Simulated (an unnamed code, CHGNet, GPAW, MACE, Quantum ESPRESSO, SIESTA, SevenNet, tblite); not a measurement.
# CsCl-type MgTl, displaced supercell (54 atoms) in GPAW

How near does GPAW come to plane waves for CsCl-type MgTl, displaced supercell (54 atoms)?

Method: the method is named at each step, in GPAW 26.7.0.

The database entry behind the starting cell differs from later determinations by our own check (0.1 to 0.3 % short, probably kX units), so it need not match the best structure at ambient conditions.

**1. Set-up**

The cell holds 54 atoms: 27 Mg and 27 Tl. Cell: a = 10.884 Å, b = 10.884 Å, c = 10.884 Å, α = 90.0°, β = 90.0°, γ = 90.0°. It derives from MgTl (CsCl-type), repeated 3×3×3. CsCl-type MgTl (a = 3.628 Å), 3 x 3 x 3 conventional cells; every coordinate displaced by a Gaussian of 0.05 Å. Then every atom was moved at random, 0.03 Å r.m.s. a Cartesian component.

The yardstick, on the same geometry:

```
method                 : Kohn-Sham DFT, PBE, PAW, plane waves (unnamed code); cutoff 420 eV, Γ point, fermi-dirac smearing of 0.05 eV; PAW set soft_2
r.m.s. force component : 0.1291 eV/Å
longest force          : 0.5555 eV/Å
pressure               : 6.026 GPa
SCF cycles             : 8
time                   : 17 s on 4 threads of Arm Neoverse V1, shared host
CPU time               : 61 s
```

**2. PBE, grid h 0.24 Å**

Method: Kohn-Sham DFT, PBE, PAW, finite differences on a real-space grid.

run.py reads:

```python
import numpy as np
from ase.io import read
from gpaw import GPAW, FermiDirac
from ase.parallel import parprint as print

atoms = read("structure.xyz")
atoms.calc = GPAW(
    mode="fd",
    h=0.24,
    xc="PBE",
    kpts={"size": (1, 1, 1), "gamma": True},
    occupations=FermiDirac(0.05),
    maxiter=200,
    symmetry={"point_group": False},
    nbands=367,
    txt="gpaw.txt",
)
energy = atoms.get_potential_energy(force_consistent=True)
forces = atoms.get_forces()
print(f"energy {energy:.6f} eV")
print("forces (eV/A)")
for i, (a, f) in enumerate(zip(atoms, forces)):
    print(f"{i:4d} {a.symbol:2s} {f[0]:10.5f} {f[1]:10.5f} {f[2]:10.5f}")
print(f"Fermi level {atoms.calc.get_fermi_level():.4f} eV")
for k in range(len(atoms.calc.get_ibz_k_points())):
    for s in range(atoms.calc.get_number_of_spins()):
        e = atoms.calc.get_eigenvalues(kpt=k, spin=s)
        n = np.searchsorted(e, atoms.calc.get_fermi_level())
        print(f"k {k} spin {s} levels about the Fermi level:", np.round(e[max(n - 6, 0):n], 4).tolist(), "|", np.round(e[n:n + 6], 4).tolist())
```

structure.xyz reads:

```xyz
54
Lattice="10.88400 0.00000 0.00000 0.00000 10.88400 0.00000 0.00000 0.00000 10.88400" Properties=species:S:1:pos:R:3 pbc="T T T"
Mg 0.00599 0.01339 10.83328
Tl 1.81197 1.73578 1.80914
Mg 10.88019 10.86713 3.65594
Tl 1.83863 1.83874 5.43721
Mg 10.88150 0.05801 7.27530
Tl 1.76985 1.82351 9.06049
Mg 10.76613 3.57246 10.85004
Tl 1.72228 5.48543 1.70411
Mg 0.05486 3.64135 3.60478
Tl 1.70160 5.47258 5.38878
Mg 10.87616 3.62154 7.25854
Tl 1.78367 5.49620 9.03720
Mg 0.01861 7.25484 0.01132
Tl 1.78955 9.04939 1.87455
Mg 0.01393 7.16472 3.65245
Tl 1.84027 9.10566 5.46867
Mg 10.85853 7.26017 7.27672
Tl 1.86606 9.12721 9.08955
Mg 3.67988 0.00729 0.00218
Tl 5.44907 1.89795 1.65524
Mg 3.67607 0.07031 3.59324
Tl 5.45408 1.81665 5.39694
Mg 3.66443 10.86724 7.16407
Tl 5.45060 1.82100 9.27186
Mg 3.61980 3.59216 10.80727
Tl 5.43177 5.53223 1.85518
Mg 3.64723 3.60990 3.59716
Tl 5.44385 5.51427 5.43275
Mg 3.65681 3.67531 7.25810
Tl 5.33098 5.39074 9.02784
Mg 3.63656 7.33843 0.00457
Tl 5.42654 9.08651 1.76027
Mg 3.68119 7.16603 3.62938
Tl 5.38638 9.08520 5.50915
Mg 3.67455 7.28118 7.30480
Tl 5.38029 9.08324 8.93794
Mg 7.28009 0.09219 10.84656
Tl 9.06517 1.84799 1.69518
Mg 7.29369 10.86289 3.61860
Tl 9.10795 1.87673 5.48477
Mg 7.33636 10.87410 7.29816
Tl 9.05701 1.78258 9.02610
Mg 7.29870 3.65648 0.00261
Tl 9.13385 5.44962 1.80827
Mg 7.24319 3.55700 3.59139
Tl 8.99693 5.42774 5.53343
Mg 7.19378 3.55047 7.19062
Tl 9.05092 5.40510 9.20493
Mg 7.24853 7.23830 10.83034
Tl 9.01369 9.09979 1.86193
Mg 7.28999 7.22360 3.56549
Tl 9.09609 9.07867 5.41566
Mg 7.29848 7.26072 7.25832
Tl 9.07704 9.07432 9.08629
```

On the command line:

```bash
$ OMP_NUM_THREADS=1 mpirun -np 2 gpaw python run.py > output.txt
```

Log:

```text
energy -115.904216 eV
forces (eV/A)
   0 Mg   -0.08874   -0.02621    0.12025
   1 Tl   -0.02590    0.01822   -0.06938
   2 Mg   -0.10817    0.13319    0.00786
   3 Tl    0.11553   -0.02495   -0.01417
   4 Mg   -0.05645   -0.03923   -0.08263
   5 Tl    0.21310   -0.00775   -0.02881
   6 Mg    0.24340    0.07054    0.06098
   7 Tl    0.21363   -0.15372   -0.02348
   8 Mg   -0.18549   -0.10883   -0.00926
   9 Tl    0.10831    0.11689    0.04020
  10 Mg   -0.02829    0.03912    0.02720
  11 Tl    0.05088   -0.04502   -0.08682
  12 Mg   -0.12588    0.21706   -0.12680
  13 Tl    0.07742   -0.04523   -0.03510
  14 Mg   -0.19124    0.23771    0.05896
  15 Tl   -0.00372   -0.22339   -0.00003
  16 Mg   -0.03136    0.03678   -0.04935
  17 Tl   -0.09256   -0.09533   -0.07686
  18 Mg   -0.13687   -0.03948    0.05070
  19 Tl    0.05900   -0.08310    0.35429
  20 Mg    0.03091   -0.03130    0.04983
  21 Tl    0.08858   -0.07336    0.10404
  22 Mg   -0.04909    0.32814    0.13807
  23 Tl    0.05287   -0.04955   -0.51538
[...]
46 Mg   -0.00889    0.11174    0.13240
  47 Tl   -0.03100   -0.01948   -0.16907
  48 Mg   -0.07087    0.05171    0.02577
  49 Tl    0.14986   -0.04232   -0.11368
  50 Mg   -0.01618    0.04756    0.14858
  51 Tl    0.10197   -0.17601    0.00072
  52 Mg   -0.04273   -0.01805    0.06160
  53 Tl    0.08447   -0.16653   -0.02662
Fermi level 5.9736 eV
k 0 spin 0 levels about the Fermi level: [5.5522, 5.56, 5.5905, 5.6054, 5.6283, 5.9575] | [5.9956, 6.0132, 6.0247, 6.0316, 6.053, 6.0642]
```

gpaw.txt:

```text
Input parameters:
  mode=FD(),
  h=0.24,
  kpts=MonkhorstPack(size=(1, 1, 1), gamma=True),
  maxiter=200,
  nbands=367,
  occupations=Occupations(name='fermi-dirac', width=0.05, fixmagmom=False),
  symmetry=Symmetry(point_group=False),
  xc=XC(name='PBE')
Diagonalizing LCAO Hamiltonian
Converting LCAO to fd mode
        .--------------------------.
       /|                          |
      / |               Mg         |
     /  |  Tl       Tl       Tl    |
    /   |        Mg       Mg       |
   /    |   Mg                Mg   |
  /     |Tl       Tl       Tl      |
 Mg     |      Mg  Mg   Mg       Mg|
 |     Tl  Tl   Tl  Tl   Tl  Tl    |
 |      |   Mg       Mg   Mg  Mg   Mg
 |      |Tl       Tl       Tl      |
 |    Mg|      Mg       Mg  Mg     |
 |     Tl  Tl   Tl  Tl   Tl  Tl    |
 | Mg   .---Mg-------Mg------------.
 |     / Tl       Tl       Tl     /
 |    Mg       Mg                /
 |   /    Mg                    /
 |  /  Tl       Tl       Tl    /
[... lines left out ...]
  Converge bands: occupied
[... lines left out ...]
  Fermi-Dirac:
[... lines left out ...]
xc functional:
  name: PBE with 2 nearest neighbor stencil
interpolation: tri-quintic # 5. degree polynomial
convergence criteria:
- Maximum [total energy] change in last 3 cyles: 0.0005 eV / valence electron
- Maximum integral of absolute [dens]ity change: 0.0001 electrons / valence electron
- Maximum integral of absolute [eigenst]ate change: 4e-08 eV^2 / valence electron
maximum number of iterations: 200
SCF iterations
|iter     |      energy | eigst |  dens |
|---------|-------------|-------|-------|
|iter:   1| -115.989714 | +0.63 |       |
|iter:   2| -116.866765 | -0.45 | -1.53 |
|iter:   3| -116.458191 | -1.05 | -1.56 |
|iter:   4| -116.291909 | -1.38 | -1.76 |
|iter:   5| -115.638844 | -1.77 | -1.89 |
|iter:   6| -115.690912 | -2.19 | -2.51 |
|iter:   7| -115.625904c| -2.69 | -2.42 |
|iter:   8| -115.629249c| -3.08 | -2.78 |
|iter:   9| -115.634723c| -3.39 | -2.95 |
|iter:  10| -115.626781c| -3.74 | -2.92 |
|iter:  11| -115.627443c| -4.17 | -3.45 |
|iter:  12| -115.627555c| -4.49 | -3.64 |
|iter:  13| -115.627351c| -4.78 | -3.74 |
|iter:  14| -115.627436c| -5.12 | -4.08c|
|iter:  15| -115.627560c| -5.40 | -4.31c|
|iter:  16| -115.627496c| -5.69 | -4.31c|
[...]
|iter:  21| -115.627482c| -6.97 | -5.51c|
|iter:  22| -115.627484c| -7.22 | -5.32c|
|iter:  23| -115.627484c| -7.46c| -5.47c|
Converged in 23 steps
Energy contributions relative to reference atoms: (reference = -14998354.879328)
Energy contributions:
  Kinetic:         150.585012
  Coulomb:         -94.887595
  Zero:              8.031660
  External:          0.000000
  Xc:             -179.079830
  Entropy:          -0.553463
  Spinorbit:         0.000000
  ----------------------------
  Free energy:    -115.904216
  Extrapolated:   -115.627484
dipole moment: (13.876262, -12.053355, 11.588139)  # |e|*Ang
Fermi level: 5.974
Eigenvalues  # (at kpt = [0.000, 0.000, 0.000])
| band index |      eig [eV] | occ [0-2] |
|------------|---------------|-----------|
|          0 |       -70.105 |     2.000 |
|        ... |               |           |
|        301 |         5.501 |     2.000 |
|        302 |         5.529 |     2.000 |
[...]
|        316 |         6.089 |     0.181 |
|        ... |               |           |
|        366 |        10.586 |     0.000 |
Gap: 0.038 eV
Transition (v -> c):
  (s=0, k=0, n=308, [0.00, 0.00, 0.00]) -> (s=0, k=0, n=309, [0.00, 0.00, 0.00])
No difference between direct/indirect transitions
```

Banners, paths, timers and routine set-up lines are dropped from the logs unmarked, and long logs keep their key lines alone; longer cuts are marked.

Against the reference:

| Quantity | Value |
| --- | --- |
| r.m.s. force component | 0.124 eV/Å |
| r.m.s. difference of force components | 25.05 meV/Å |
| longest difference of force vectors | 95.69 meV/Å |
| force difference over r.m.s. force | 19.41 % |
| slope of forces against the reference's | 0.9425 |
| correlation of force components | 0.9812 |

This is a coarse setting, run to see what it loses.

Length of the force difference by element (eV/Å):

| element | atoms | mean | most |
| --- | --- | --- | --- |
| Mg | 27 | 0.010 | 0.021 |
| Tl | 27 | 0.056 | 0.096 |

Local excerpt of 15 atoms (numbers count through the whole input) about Mg19, picked at random; x, y, z are measured from there.

| atom | x | y | z | distance (Å) | bonds | Fx | Fy | Fz (eV/Å) |
| --- | --- | --- | --- | --- | --- | --- | --- | --- |
| Mg19 | 0.00 | 0.00 | 0.00 | 0.00 | 14 | -0.137 | -0.039 | 0.051 |
| Tl24 | 1.77 | 1.81 | -1.61 | 3.01 | 14 | 0.053 | -0.050 | -0.515 |
| Tl32 | 1.75 | -1.80 | 1.76 | 3.07 | 14 | -0.011 | -0.008 | -0.013 |
| Tl20 | 1.77 | 1.89 | 1.65 | 3.07 | 14 | 0.059 | -0.083 | 0.354 |
| Tl18 | -1.81 | -1.76 | -1.80 | 3.10 | 14 | -0.093 | -0.095 | -0.077 |
| Tl2 | -1.87 | 1.73 | 1.81 | 3.12 | 14 | -0.026 | 0.018 | -0.069 |
| Tl36 | 1.70 | -1.81 | -1.95 | 3.16 | 14 | 0.160 | -0.007 | 0.296 |
| Tl6 | -1.91 | 1.82 | -1.83 | 3.21 | 14 | 0.213 | -0.008 | -0.029 |
| Tl14 | -1.89 | -1.84 | 1.87 | 3.24 | 14 | 0.077 | -0.045 | -0.035 |
| Mg31 | -0.04 | -3.55 | 0.00 | 3.55 | 14 | 0.002 | -0.120 | 0.012 |
| Mg25 | -0.06 | 3.58 | -0.08 | 3.59 | 14 | -0.189 | 0.226 | 0.195 |
| Mg21 | 0.00 | 0.06 | 3.59 | 3.59 | 14 | 0.031 | -0.031 | 0.050 |
| Mg37 | 3.60 | 0.08 | -0.04 | 3.60 | 14 | -0.019 | -0.292 | 0.072 |
| Mg1 | -3.67 | 0.01 | -0.05 | 3.67 | 14 | -0.089 | -0.026 | 0.120 |
| Mg23 | -0.02 | -0.02 | -3.72 | 3.72 | 14 | -0.049 | 0.328 | 0.138 |

Atoms are counted from 1 here, from 0 in the log.

Forces lie 19 % from the reference's.

The difference per atom is largest on Tl (0.056 eV/Å on average, against 0.010 on Mg).

Further runs of this program without a result: GPAW PBE, LCAO dzp, h 0.2 Å (cut off at its time limit); GPAW PBE, LCAO dzp, h 0.25 Å (cut off at its time limit); GPAW PBE, LCAO szp(dzp), h 0.2 Å (cut off at its time limit); GPAW PBE, LCAO dzp, h 0.2 Å, other mixer settings (cut off at its time limit).

**3. Outcome**

| Item | Value |
| --- | --- |
| force difference from the reference | GPAW PBE, grid h 0.24 Å (coarse), 19 % |

**Reading.** Runs with settings chosen to be coarse differ by 19 % (GPAW PBE, grid h 0.24 Å), their programs' other errors included. The electron count is odd in unnamed-code plane waves (reference) and GPAW PBE, grid h 0.24 Å, and they have no spin polarisation, so the unpaired electron is spread evenly over both spins. The reference's pressure of 6.0 GPa says that the cell would expand at this level of theory. The electron count is odd and the run has no spin polarisation, so levels at the top are partly filled by construction. The electronic-structure runs sample only Γ, in a cell whose shortest periodic width is 11 Å, which is coarse for a cell with partly filled levels. Spin–orbit coupling is left out, which matters for the levels of the heavy elements.

[Also dropped from logs without a mark: logging warnings of Python, and SIESTA's first energy breakdown and zero terms.]

[Logs are printed without paths, hosts, clocks, repeated set-up lines and the standing remarks that a program may print on its own settings, such as how far it seeks lower states.]

[Hosts, paths, dates, database ids (printed as entryN), source tags and the programs' standing remarks are cut or masked in the printed files.]

[This study's Quantum ESPRESSO runs used version 7.5.]
